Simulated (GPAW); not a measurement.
**Energy-loss spectra of Al at finite momentum**

What would EELS show for Al at finite q?

Main program and level: GPAW 26.7.0; DFT, PBE, plane-wave PAW (GPAW data sets), scalar-relativistic, RPA, finite momentum transfer.

### 1. The starting structure

The structure is cubic, space group Fm-3m (No. 225). Conventional cell: a = 4.050 Å, b = 4.050 Å, c = 4.050 Å, α = 90.00°, β = 90.00°, γ = 90.00°. Al has 12 Al at 2.86 Å nearest.

### 2. Ground state

First the ground state: is it a metal or has it a gap?

This step: DFT, PBE, plane-wave PAW (GPAW data sets), scalar-relativistic, ground state (GPAW 26.7.0).

File gs.py:

```python
from ase import Atoms
from ase.dft.bandgap import bandgap
from gpaw import GPAW, PW, FermiDirac

atoms = Atoms(['Al'],
              cell=[[0.000000000000, 2.024805000000, 2.024805000000],
                    [2.024805000000, 0.000000000000, 2.024805000000],
                    [2.024805000000, 2.024805000000, 0.000000000000]],
              scaled_positions=[[0.000000000000, 0.000000000000, 0.000000000000]],
              pbc=[True, True, True])
atoms.calc = GPAW(mode=PW(500), xc='PBE', kpts={'size': (9, 9, 9), 'gamma': True},
                  occupations=FermiDirac(0.05), maxiter=150, txt='gs.txt')
print('energy (eV)', atoms.get_potential_energy())
print('Fermi level (eV)', atoms.calc.get_fermi_level())
print('valence electrons', atoms.calc.get_number_of_electrons())
print('gap (eV)', bandgap(atoms.calc, output=None)[0])
print('direct gap (eV)', bandgap(atoms.calc, direct=True, output=None)[0])
atoms.calc.write('gs.gpw')
```

Launch:

```sh
$ OMP_NUM_THREADS=1 python gs.py
```

Numbers of over 12 decimals in the logs are rounded to 6 here.

Output:

```text
__  _  _
 | _ |_)|_||  |
 |__||  | ||/\| - 26.7.0

Versions:
  Python: 3.12.14
  ASE:    3.29.0
  Numpy:  2.5.5
  Scipy:  1.18.1
  Libxc:  7.0.0

Input parameters:
  mode=PW(ecut=500.0),
  kpts=MonkhorstPack(size=(9, 9, 9), gamma=True),
  maxiter=150,
  occupations=Occupations(name='fermi-dirac', width=0.05, fixmagmom=False),
  xc=XC(name='PBE')

Diagonalizing LCAO Hamiltonian
Converting LCAO to pw mode

       Al

[...]
Fermi level: 7.073
Eigenvalues  # (at kpt = [0.000, 0.000, 0.000])
| band index |      eig [eV] | occ [0-2] |
|          0 |        -3.994 |     2.000 |
|          1 |        21.142 |     0.000 |
|          2 |        21.142 |     0.000 |
|          3 |        21.142 |     0.000 |

No gap
No difference between direct/indirect transitions

--- standard output ---
energy (eV) -3.707425
Fermi level (eV) 7.072835
valence electrons 3.0
gap (eV) 0.0
direct gap (eV) 0.0
[key lines of the parts left out:]
Converged in 7 steps
Free energy:      -3.709987
dipole moment: (-6.947812, -6.947812, -6.947812)  # |e|*Ang
```

Wall time 2.4 s (1 thread of Arm Neoverse V2, shared host); peak memory 0.11 GiB.

This step gave:

- energy: -3.707 eV
- Fermi energy: 7.073 eV
- electrons: 3

There are states at the Fermi level within the smearing, so the occupations stay smeared.

### 3. Bands for the response

At the fixed density, many empty bands are solved on the mesh of the response, since the spectrum sums over them.

This step: DFT, PBE, plane-wave PAW (GPAW data sets), scalar-relativistic, bands at fixed density (GPAW 26.7.0).

File nscf.py:

```python
from ase.dft.bandgap import bandgap
from gpaw import GPAW, FermiDirac

calc = GPAW('gs.gpw').fixed_density(kpts={'size': (21, 21, 21), 'gamma': True}, nbands=19, convergence={'bands': 13},
                                    occupations=FermiDirac(0.05), txt='nscf.txt')
print('gap (eV)', bandgap(calc, output=None)[0])
print('direct gap (eV)', bandgap(calc, direct=True, output=None)[0])
print('top band over the Fermi level (eV)', min(calc.get_eigenvalues(kpt=k)[12] for k in range(len(calc.get_ibz_k_points()))) - calc.get_fermi_level())
calc.write('full.gpw', mode='all')
```

Launch:

```sh
$ OMP_NUM_THREADS=1 python nscf.py
```

Output:

```text
Diagonalizing LCAO Hamiltonian
Converting LCAO to pw mode
convergence criteria:
- Maximum integral of absolute [eigenst]ate change: 4e-08 eV^2 / valence electron
maximum number of iterations: 150

SCF iterations
|iter     |      energy | eigst |  dens |
|iter:   1||             | +3.61 |       |
|iter:   2||             | +1.71 |       |
|iter:   3||             | -0.93 |       |
|iter:   4||             | -2.83 |       |
|iter:   5||             | -4.99 |       |
|iter:   6||             | -6.66 |       |
|iter:   7||             | -7.60c|       |
SCF steps: 7
  __  _  _
 | _ |_)|_||  |
 |__||  | ||/\| - 26.7.0

Versions:
  Python: 3.12.14
  ASE:    3.29.0
  Numpy:  2.5.5
  Scipy:  1.18.1
  Libxc:  7.0.0

Input parameters:
  mode=PW(ecut=500.0),
  convergence={'bands': 13},
  gpts=array([15, 15, 15]),
  kpts=MonkhorstPack(size=(21, 21, 21), gamma=True),
  maxiter=150,
  nbands=19,
  occupations=Occupations(name='fermi-dirac', width=0.05, fixmagmom=False),
  parallel={},
  xc=XC(name='PBE')

--- standard output ---
gap (eV) 0.0
direct gap (eV) 0.0
top band over the Fermi level (eV) 24.722768
```

Elapsed: 25 s, on 1 thread; peak memory 0.18 GiB.

### 4. Loss at finite momentum

The inverse dielectric function at finite momentum is what electrons and inelastic X-rays measure.

This step: DFT, PBE, plane-wave PAW (GPAW data sets), scalar-relativistic, RPA, finite momentum transfer (GPAW 26.7.0).

File eels.py:

```python
import numpy as np
from gpaw.response.df import DielectricFunction

df = DielectricFunction('full.gpw', frequencies={'type': 'nonlinear', 'domega0': 0.03, 'omega2': 8},
                        ecut=50,
                        eta=0.15,
                        nbands=13,
                        txt='df.txt')
for i, q_c in enumerate([[0.0476190476, 0.0000000000, 0.0000000000], [0.0952380952, 0.0000000000, 0.0000000000], [0.1428571429, 0.0000000000, 0.0000000000], [0.1904761905, 0.0000000000, 0.0000000000], [0.2857142857, 0.0000000000, 0.0000000000], [0.3333333333, 0.0000000000, 0.0000000000]]):
    df.get_eels_spectrum(xc='RPA', q_c=np.array(q_c), filename=f'eels_{i}.csv')
```

Launch:

```sh
$ OMP_NUM_THREADS=1 python eels.py
```

Output:

```text
Using integrator: PointIntegrator
NonLinearFrequencyDescriptor(from 0.000 to 50.622 eV, 467 points)
Nonperiodic BCs:  [False False False]
Using integrator: PointIntegrator
NonLinearFrequencyDescriptor(from 0.000 to 50.622 eV, 467 points)
Nonperiodic BCs:  [False False False]
Using integrator: PointIntegrator

Calculating chi0 body with:
    Ground state adapter containing:
    Number of spins: 1
    Number of kpoints: 9261
    Number of irreducible kpoints: 286
    Number of completely occupied states: 1
    Number of partially occupied states: 3

    Linear response parametrization:
    q_c: [0.0476190476, 0.0, 0.0]
    Number of frequency points: 467
    Planewave cutoff: 50.0
    Number of bands: 13
    Number of planewaves: 15
    Broadening (eta): 0.15

Integrating chi0 body.

Symmetries of q_c:
    Direct symmetries (Uq -> q): 6
    Indirect symmetries (TUq -> q): 0
In total 6 allowed symmetries.

1771 groups of equivalent kpoints. 80.876795% reduction.

Integral kind: spectral function
```

Run time: 48 s. Hardware: 1 thread; peak memory 0.17 GiB.

Numbers from this step:

* centre of weight of the strongest loss peak in the window: 15.26 eV

The loss function −Im 1/ε(q,E) has structure finer than the step of the table below, so its rows give means over 1 eV, whole bins alone (the curve runs from 0 to 24.7 eV). Peaks (eV: height): q = 0.13 Å⁻¹ 15.2: 20.8; q = 0.26 Å⁻¹ 15.3: 19.6; q = 0.38 Å⁻¹ 15.6: 18.9; q = 0.51 Å⁻¹ 15.9: 16.5; q = 0.77 Å⁻¹ 17.0: 13.3.

The momentum lies along (-0.58, 0.58, 0.58); shown as far as the bands summed reach, 25 eV. Loss function −Im 1/ε(q,E) against energy loss; means over each step:

```tsv
energy loss (eV)	q = 0.13 Å⁻¹	q = 0.26 Å⁻¹	q = 0.38 Å⁻¹	q = 0.51 Å⁻¹	q = 0.77 Å⁻¹	q = 0.90 Å⁻¹
1	0.00476	0.00825	0.0117	0.0151	0.0185	0.0188
2	0.00835	0.0159	0.0226	0.0283	0.0396	0.0422
3	0.0116	0.0162	0.0312	0.0405	0.0536	0.0592
4	0.0142	0.0153	0.0340	0.0530	0.0713	0.0784
5	0.0192	0.0191	0.0269	0.0544	0.0941	0.0961
6	0.0260	0.0243	0.0236	0.0542	0.0991	0.122
7	0.0310	0.0299	0.0285	0.0396	0.113	0.133
8	0.0425	0.0407	0.0375	0.0352	0.129	0.153
9	0.0592	0.0547	0.0497	0.0463	0.144	0.178
10	0.0816	0.0784	0.0704	0.0691	0.140	0.208
11	0.135	0.122	0.119	0.110	0.127	0.232
12	0.234	0.219	0.208	0.178	0.142	0.238
13	0.500	0.504	0.392	0.330	0.215	0.207
14	1.94	1.43	1.13	0.772	0.350	0.296
15	12.8	10.9	6.54	3.14	0.837	0.532
16	5.29	7.20	10.9	12.4	2.85	1.19
17	0.966	1.14	1.69	3.12	10.2	3.98
18	0.412	0.442	0.545	0.751	3.52	8.69
19	0.210	0.245	0.268	0.351	0.853	2.30
20	0.143	0.146	0.173	0.207	0.413	0.692
21	0.0975	0.105	0.118	0.133	0.220	0.346
22	0.0761	0.0802	0.0853	0.101	0.158	0.209
23	0.0645	0.0656	0.0699	0.0791	0.116	0.150
24	0.0520	0.0539	0.0587	0.0673	0.0882	0.110
```

### 5. Results

| Quantity | Value |
| --- | --- |
| centre of weight of the strongest loss peak in the window (loss at finite momentum, q = 0.13 per Å) | 15.3 eV |

What this shows: At q = 0.13 Å⁻¹ the loss function has distinct maxima near 15.3 eV. Loss at finite momentum: the centre of weight of the main loss peak, taken over the points above half height, moves from 15.3 eV at q = 0.13 Å⁻¹ to 17.8 eV at 0.90 Å⁻¹. Heights and fine structure depend on the k-mesh and the broadening typed. The window ends at 25 eV, and stronger loss can lie above it. 

[Machine, clock and banner lines and Python warnings are left out of the logs.]

[Logs are printed without paths, hosts, clocks, repeated set-up lines and the standing remarks that a program may print on its own settings, such as how far it seeks lower states.]

[Hosts, paths, dates, database ids (printed as entryN), source tags and the programs' standing remarks are cut or masked in the printed files.]
